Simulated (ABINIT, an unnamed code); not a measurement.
Planning a run of ABINIT 10.8.3.22 (patched build) on NaHO (R3m). The input:

```
acell 3*1.0 Angstrom
rprim 
  1.905653384186 1.100229494321 2.540512334809
  -1.905653384186 1.100229494321 2.540512334809
  -0.000000000000 -2.200458988704 2.540512334782
ntypat 3
znucl 11 1 8
natom 3
typat 1 2 3
xred 
  0.014030000000 0.014030000000 0.014030000000
  0.613306000000 0.613306000000 0.613306000000
  0.485869000000 0.485869000000 0.485869000000
pp_dirpath "pseudos"
pseudos "Na.upf, H.upf, O.upf"
ecut 38
ngkpt 6 6 6
nshiftk 1
shiftk 0 0 0
kptopt 1
chksymbreak 0
istwfk *1
occopt 1
irdwfk 1
optdriver 3
nband 29
ecuteps 4.2
inclvkb 2
awtr 1
symchi 1
indata_prefix "in"
outdata_prefix "out"
tmpdata_prefix "tmp"
```

```sh
abinit run.abi > log
```

Question: Estimate wall time and host memory on 1 MPI rank of Arm Neoverse N1, shared host.

It took 4.2 min; on shared hardware allow 2.1 min to 8.4 min. Peak host memory was 0.3 GiB.

[Paths, hosts, dates, memory and timing lines, banners, echoed tables and standing remarks are left out of the program output.]

[Logs are printed without paths, hosts, clocks, repeated set-up lines and the standing remarks that a program may print on its own settings, such as how far it seeks lower states.]

[Runs of the session that timed out or met a known fault of the program may be left out.]

[Hosts, paths, dates, database ids (printed as entryN), source tags and the programs' standing remarks are cut or masked in the printed files.]

[G0W0 gaps are taken among the corrected bands and points alone; a level outside them can change the order at an edge.]

[Where the unnamed code stands beside ABINIT at settings called matched, ABINIT's density can come from a denser mesh and the files from another edition; pairs whose starting gaps differed by over 0.03 eV were left out, so agreement reads better than it is.]
